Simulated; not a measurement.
# Li_i (void) in ZnO (P6_3mc), charge 0, part 2 of 2

One charge state (0) of a interstitial in ZnO (P6_3mc), run in a cell of 72 host atoms with 1 Li put in.

Plane-wave PAW DFT, r2SCAN; relaxation and single points of a defect supercell.

So far: The starting structure; Relaxation, r2SCAN.

## 3. Levels and charges at this geometry

Level of this step: plane-wave PAW DFT, r2SCAN; single point of a neutral defect supercell on the structure relaxed with r2SCAN; PAW set soft_1.

Defect states can disperse in a cell of this size, so the energy is taken again at a 2×2×2 shifted mesh, on the relaxed structure. This run also reports how far each state near the gap is spread, and the spin density at the nuclei.

The sampling is now a 2×2×2 shifted mesh.

Contents of q0_M1.point/input.yaml:

```yaml
crystal:
  checkpoint: "../q0_M1.relax.run"
  host: checkpoint
basis:
  ecutwfc: 500
  xc_grid: 2
hamiltonian:
  xc: r2scan
  pseudopotentials: { kind: paw, paw: { folder: soft_1 } }
kpoints:
  mp_grid: { grid: [2, 2, 2], shift: [0.5, 0.5, 0.5] }
magnetization:
  spin_polarized: true
  initial_magnetization: 1
  spin_locking: { lock_magnetization: hard }
scf:
  occupations: { method: fermi_dirac, width: 0.01 }
  max_iter: 80
output:
  forces: true
  eigenvalues: true
  charged_corrections:
    epsilon: [5.3, 5.3, 5.34]
    static_epsilon: [10.07, 10.07, 10.93]
    defect_position: [0.666667, 0.666667, 0.095078]
  eigenstates: { localisation: true }
  populations: true
  efg: {}
  band_densities: [{ bands: [v1, v1] }, { bands: [c1, c1] }]
  write_density: true
  write_potential: true
  volumetric_format: npy
checkpoint:
  read: "../q0_M1.relax.run"
  write: "../q0_M1.point.run"
  compress: false
  write_wavefunctions: false
  write_every: 100000
```

The run is started by

```bash
$ dft run input.yaml --threads 4 --pin off --max-ram 15073MiB --backend cpu --events-out ev --progress --plain --runs-dir out
```

Numbers of over 12 decimals in the logs are rounded to 6 here.

What it wrote:

```text
[...]
crystal.checkpoint: the structure is that of <dir>, a `relax` run, at its step 6: its result, under r2scan at a charge of 0 e; 73 atoms read, 0 with a starting moment; crystal.structure_sha256 for this input is
[...]
Crystal: 73 atoms, lattice volume = 850.248 Å³
Basis set: ecut = 500 eV, 21561 PW (Γ), exchange–correlation on 144×144×160 points (8 copies of the dense FFT grid, shifted against one another)
Bands: 399, of which v1, the nominal top of the filled ones, is band 326 counted from 1 (325 counted from 0)
Symmetry: 1 space group operations
[...]
k-points: 4 of 8 (time reversal used)
[...]
Stability of the state it starts from, as read at its close in the collinear treatment: not read, because the mixer in use, unlike msr1, does not test its closes by its own steps (another_mixer); its run was given moments
Starting moments: Σ|m| = 1 μB on 73 of 73 sites; this step starts from the density that it was given
[...]
SCF iter   8: F=-140422.629688 eV  HF=-140422.629688 eV  |F-HF|=1.84e-8  |Δ(HF+E_count)|=   2.13e-7  Δρ=1.96e-6 (↑1.96e-6 ↓1.90e-6)  dr2=6.99e-8  dr2_τ=8.59e-10  dr2_m=5.78e-10  M=1.000 μB ∫|m|=1.024 μB  ethr=1.54e-11  ⟨swp⟩=5.5  Hψ=19284  notcnv=0
SCF 1 converged in 8 iterations: F = -140422.629688 eV  dr2 = 6.99e-8
[...]
this state was not tested for a lower state beside it, because the mixer in use, unlike msr1, does not test its closes by its own steps (another_mixer; see scf.mixing.algorithm and scf.lower_state_search)
SCF converged after 8 iterations
Magnetization: 1.0000 μB (326.0000 up, 325.0000 down)
Absolute magnetization: 1.0380 μB (∫|ρ↑−ρ↓|, with the PAW one-centre terms)
[...]
Per-site moments (μB) at R_I (Å): [(0.0020052, 0.810855), (0.00192421, 0.808353), (0.010237, 0.811998), [... 70 left out ...]
Free energy (F): -140422.629688 eV
[...]
Internal energy: -140422.629688 eV  (E = F + TS)
E sigma→0 (E₀):  -140422.629688 eV
Fermi energy:    9.273110 (↑ 9.928339, ↓ 7.964439) eV
[...]
--- Forces (eV/Å), atoms counted from 1 ---
  atom   1  Zn    -0.00517778     0.00251970     0.00617045
  atom   2  Zn     0.00772032    -0.00839345     0.00244943
  [... 31 atoms left out ...]
  atom  34  Zn     0.01104273     0.00204619     0.00281838
  [... 1 atom left out ...]
  atom  36  O      0.01920767    -0.01655196    -0.01399673
  [... 2 atoms left out ...]
  atom  39  O     -0.00891177     0.00078198    -0.00364222
  [... 7 atoms left out ...]
  atom  47  O     -0.00158233    -0.00024424     0.00206191
  [... 10 atoms left out ...]
  atom  58  Zn     0.00773250    -0.00497519     0.00223287
  [... 1 atom left out ...]
  atom  60  O     -0.00474686    -0.00135364    -0.01315620
  [... 5 atoms left out ...]
  atom  66  Zn     0.00307534    -0.00803783     0.00534189
  [... 1 atom left out ...]
  atom  68  O      0.02055003     0.00227213    -0.01496135
  [... 2 atoms left out ...]
  atom  71  O     -0.00498329     0.00657546    -0.00399465
  [... 1 atom left out ...]
  atom  73  Li    -0.01401062     0.00361065     0.01428207
  max |Σ_I F_I| component: 5.83e-3 eV/Å
--- PAW observables at the nuclei: V_zz in 10²¹ V/m², potentials from the cell's mean, atoms counted from 1 ---
  [... 66 lines on atoms farther from the defect left out ...]
  atom  34  Zn V_zz =    -4.771072   η = 0.8173   by run symmetry: allowed
            electrostatic potential = -3945.574615 V   contact ρ = 169868.410686 e/Å³   contact ρ_s (e/Å³): all electrons +0.763766, valence +0.765984
  [... 2 lines on atoms farther from the defect left out ...]
  atom  36  O  V_zz =    -0.595565   η = 0.8822   by run symmetry: allowed
[...]
atom  39  O  V_zz =    +1.157436   η = 0.7202   by run symmetry: allowed
[...]
atom  47  O  V_zz =    +1.071754   η = 0.8164   by run symmetry: allowed
[...]
atom  58  Zn V_zz =    -4.717183   η = 0.8437   by run symmetry: allowed
[...]
atom  60  O  V_zz =    +0.613387   η = 0.8930   by run symmetry: allowed
[...]
atom  66  Zn V_zz =    -4.784803   η = 0.8268   by run symmetry: allowed
[...]
atom  68  O  V_zz =    -0.607741   η = 0.8572   by run symmetry: allowed
[...]
atom  71  O  V_zz =    +1.162264   η = 0.7109   by run symmetry: allowed
[...]
atom  73  Li V_zz =    +0.200141   η = 0.0067   by run symmetry: allowed
[...]
--- Band table (eV; the first three rows and the last of 8) ---
[...]
[... further k-points left out ...]
--- Löwdin populations: 73 sites ---
  site symbol       q [e]    m [muB]
     0     Zn     10.5330     0.0163
     1     Zn     10.5302     0.0166
  [... 31 atoms left out ...]
    33     Zn     10.5394     0.0145
  [... 1 atom left out ...]
    35      O      7.3211     0.0111
  [... 2 atoms left out ...]
    38      O      7.3123     0.0113
  [... 7 atoms left out ...]
    46      O      7.3123     0.0114
  [... 10 atoms left out ...]
    57     Zn     10.5391     0.0144
  [... 1 atom left out ...]
    59      O      7.3213     0.0112
  [... 5 atoms left out ...]
    65     Zn     10.5394     0.0145
  [... 1 atom left out ...]
    67      O      7.3212     0.0111
  [... 2 atoms left out ...]
    70      O      7.3123     0.0113
  [... 1 atom left out ...]
    72     Li      2.3122     0.0204
  spilling = 0.009256 (of n_electrons = 651.000000)
--- Band densities, each state counted as filled ---
  window                                       electrons  max residual (eV)  cut levels
  bands: [v1, v1]                    1.000000 + 1.000000             2.3e-5           0
  bands: [c1, c1]                    1.000000 + 1.000000             2.2e-5           0
```

It took 7.5 min on 4 threads of Arm Neoverse V1, shared host; peak memory 8.3 GiB.

Under r2SCAN at a 2×2×2 shifted mesh the largest force component on this structure is 0.02 eV/Å.

From eigenstates.tsv, first k-point; energies on the run's zero. The participation number counts the atoms that a state is spread over, of 73; bands count from 0.

| spin | band | energy (eV) | occupation | participation | largest share on | share |
| --- | --- | --- | --- | --- | --- | --- |
| down | 319 | 6.526 | 1.00 | 54.3 | O19 | 0.04 |
| down | 320 | 6.569 | 1.00 | 48.2 | O16 | 0.04 |
| down | 321 | 6.585 | 1.00 | 54.2 | O64 | 0.04 |
| down | 322 | 6.600 | 1.00 | 56.0 | O48 | 0.04 |
| down | 323 | 6.726 | 1.00 | 58.0 | O7 | 0.03 |
| down | 324 | 6.806 | 1.00 | 55.1 | O8 | 0.04 |
| down | 325 | 9.589 | 0.00 | 72.0 | O4 | 0.02 |
| down | 326 | 10.449 | 0.00 | 59.5 | Zn9 | 0.03 |
| down | 327 | 10.476 | 0.00 | 59.9 | Zn33 | 0.02 |
| down | 328 | 10.752 | 0.00 | 71.2 | O15 | 0.02 |
| down | 329 | 11.369 | 0.00 | 58.6 | O15 | 0.03 |
| up | 320 | 6.552 | 1.00 | 48.4 | O16 | 0.04 |
| up | 321 | 6.567 | 1.00 | 54.5 | O64 | 0.04 |
| up | 322 | 6.582 | 1.00 | 56.0 | O48 | 0.04 |
| up | 323 | 6.708 | 1.00 | 58.0 | O7 | 0.03 |
| up | 324 | 6.789 | 1.00 | 55.2 | O8 | 0.04 |
| up | 325 | 9.548 | 1.00 | 72.0 | O4 | 0.02 |
| up | 326 | 10.408 | 0.00 | 59.5 | Zn9 | 0.03 |
| up | 327 | 10.435 | 0.00 | 59.9 | Zn33 | 0.02 |
| up | 328 | 10.711 | 0.00 | 71.2 | O15 | 0.02 |
| up | 329 | 11.329 | 0.00 | 58.5 | O15 | 0.03 |
| up | 330 | 11.351 | 0.00 | 59.0 | O60 | 0.03 |

Löwdin populations of the atoms near the centre, and their excess over far atoms of the same element, which can also hold differences between inequivalent host sites (the log counts sites from 0):

| atom | distance from the centre (Å) | electrons | excess |
| --- | --- | --- | --- |
| Li73 | 0.25 | 2.312 | - |
| O68 | 2.02 | 7.321 | 0.003 |
| O60 | 2.02 | 7.321 | 0.003 |
| O36 | 2.02 | 7.321 | 0.003 |
| Zn58 | 2.27 | 10.539 | 0.007 |
| Zn66 | 2.27 | 10.539 | 0.008 |
| Zn34 | 2.28 | 10.539 | 0.008 |
| O71 | 2.41 | 7.312 | -0.006 |

The atoms' spheres hold 0.44 of the 1 μB, none over 0.02 μB.

Isotropic hyperfine couplings from the contact spin densities (Fermi contact term with core polarisation, no dipolar part), the largest:

| atom | isotope | distance from the centre (Å) | contact spin density (e/Å³) | A (MHz) |
| --- | --- | --- | --- | --- |
| O4 | 17O | 5.04 | 0.485 | -43.5 |
| O52 | 17O | 5.04 | 0.476 | -42.7 |
| O12 | 17O | 5.04 | 0.475 | -42.7 |
| O63 | 17O | 4.15 | 0.462 | -41.5 |
| O15 | 17O | 4.15 | 0.459 | -41.2 |
| O55 | 17O | 4.15 | 0.458 | -41.2 |
| O35 | 17O | 4.10 | 0.455 | -40.9 |
| O67 | 17O | 4.10 | 0.455 | -40.9 |
| O28 | 17O | 3.88 | 0.451 | -40.6 |
| O20 | 17O | 3.88 | 0.451 | -40.5 |

Spin density in the ac plane at fractional y = 0.667, through the centre, with atoms of Li within 0.45 Å of it.

Ten even steps from '0' (0.01 × 1e-3 e/Å³) to '9' (1.82 × 1e-3 e/Å³), each cell a mean:
```
653100256764101245543100367
542000135542000134431000245
543111245553211234443111355
665444566666544566665545667
888766788888766777788766788
777533577776423567776423567
554200245553100145553100245
432100123432000124432000123
443111234443211234443211234
655433456665544566666544566
877655777787766888888767888
776423677776423677776424677
553100245543100245543100245
432000134431000134432000134
543111245543111244443111245
776544567776555667766555677
999866899999877888889877899
998533689997534677787633589
764200256764101234444210246
542100134542111111111110134
553211245543211113511111245
776544567765433322323434567
998766899987655664456655789
987423689986434566666433689
```
Columns run along a (9.7 Å), rows up along c (10.4 Å). Atoms in or near the plane, at fractional coordinates: Li at (0.67, 0.12).

Valence density in the ac plane at fractional y = 0.667, through the centre, with atoms of Li within 0.45 Å of it. It is the smooth field of the valence electrons, not physical close to the nuclei.

Ten steps, logarithmic in the rise over the least value, from '0' (0.0 e/Å³) to '9' (5.4 e/Å³), each cell a mean:
```
013455321013455321012455321
012444310012444310012454320
001233210001233210001233210
001122100001222100001222100
001233210001233210001233210
012344310012344310012344310
012455321012455320012454321
012454310012444310012444310
001333210001233210001233210
001222100001222100001222100
001232210001233210001233210
012344310012444310012344310
012455321012455320012455321
012444310012444310012344310
001233210001233210001233210
001222100001222100001122100
001233210001232210001233210
012344310012344310012344310
012454321012455321113454321
012444310012455424433454310
001233210001333349972333210
001222100001122238962222100
001233210001222213321222210
012444310012344311012344310
```
Columns run along a (9.7 Å), rows up along c (10.4 Å). Atoms in or near the plane, at fractional coordinates: Li at (0.67, 0.12).

Electrostatic potential energy in the ac plane at fractional y = 0.667, through the centre, with atoms of Li within 0.45 Å of it. With pseudopotentials it is smooth inside the atoms' cores, unlike the true potential.

Ten even steps from '0' (0 eV) to '9' (12 eV), each cell a mean:
```
987413689987425788888633678
998767899998767899999766789
999988999999888999999988899
999888899998878899999878899
987655789987655789987645789
987401578987401578987401578
997512689997523689997523689
999766899999767899999767899
999988999999988999999988999
999888999999888899999888899
988656789987645789987645789
987402688987302689987302688
987413689997523689997523689
998766899999767899999767899
999988999999988999999988999
999888899998878899999877889
987655788887655789988755678
887401578886413678887622578
987512689987645676677644688
999767899999766641026667899
999988999999988610003789999
999888899999888610003788999
987645789988766641125666789
886301678886435676666533678
```
Columns run along a (9.7 Å; values clipped at the 3rd and 97th percentile), rows up along c (10.4 Å). Atoms in or near the plane, at fractional coordinates: Li at (0.67, 0.12).

From the caveats of place-levels on the r2SCAN run of this state at a 2×2×2 shifted mesh, each cut to its opening words:

- charge 0 (1 μB): a band-filling correction moves a carrier to the host's band edge, which changes its energy by -0.828 eV
- charge 0 (1 μB): its displacements don't fall off away from the defect: farther atoms stand 0.032 Å off the host's places
- charge 0 (1 μB): its moments are held at its close (magnetization.spin_locking), by a field of 0.275 eV a Bohr magneton, and its energy and levels are of the state that this [...]
- charge 0 (1 μB): flagged: stability check not made

## 4. Summary of results

* charge: 0
* total moment: 1.00 μB, locked in the input
* energy gained in the first finished relaxation of this state as set up: 2.14 eV, from the start as set up
* largest displacement from the places given at the start: 0.24 Å
* neighbours of Li73: O 1.91, O 1.91, O 1.92, Zn 2.40, Zn 2.40, Zn 2.40, Zn 2.46, Zn 2.46, Zn 2.46 Å
* states at the filling edge: highest filled above lowest empty

**Reading.** At charge 0 the cell relaxes by 2.14 eV from its start (a figure that depends in part on that start) in its first finished relaxation; after the last one (r2SCAN) atoms stand up to 0.24 Å from the places given at the start. place-levels (r2SCAN) holds charge 0 at 1 μB, and puts (+1/0) at 1.25 eV (with band filling) above the valence top, with a gap of 1.23 eV. The energy fell by 2.143 eV from the randomly displaced start; against the sites as typed, Li73 ends farthest off, by 0.24 Å, once the mean shift is taken out. Under r2SCAN at a 2×2×2 shifted mesh, the highest filled level lies above the lowest empty one, over k-points or spin channels, under a smearing of 0.01 eV. Under r2SCAN at a 2×2×2 shifted mesh, the place-levels run that reads this state adds a band-filling term of -0.83 eV, which it does where it finds carriers beyond a band edge of the host. Under r2SCAN the spin or a carrier reads as spread out; as far as it is, those hyperfine couplings shrink as the cell grows and aren't those of a centre alone. What this leaves open: r2SCAN makes the gap too small and tends to spread out bound carriers.

[Logs are printed without paths, hosts, clocks, repeated set-up lines and the standing remarks that a program may print on its own settings, such as how far it seeks lower states.]

[Hosts, paths, dates, database ids (printed as entryN), source tags and the programs' standing remarks are cut or masked in the printed files.]

[A defect's name tells the site on which it was built; relaxed atoms can leave that site.]

[For some hosts the program warned that the k-mesh of the response run may be too coarse for force constants and the static dielectric constant; such warnings are not shown here.]
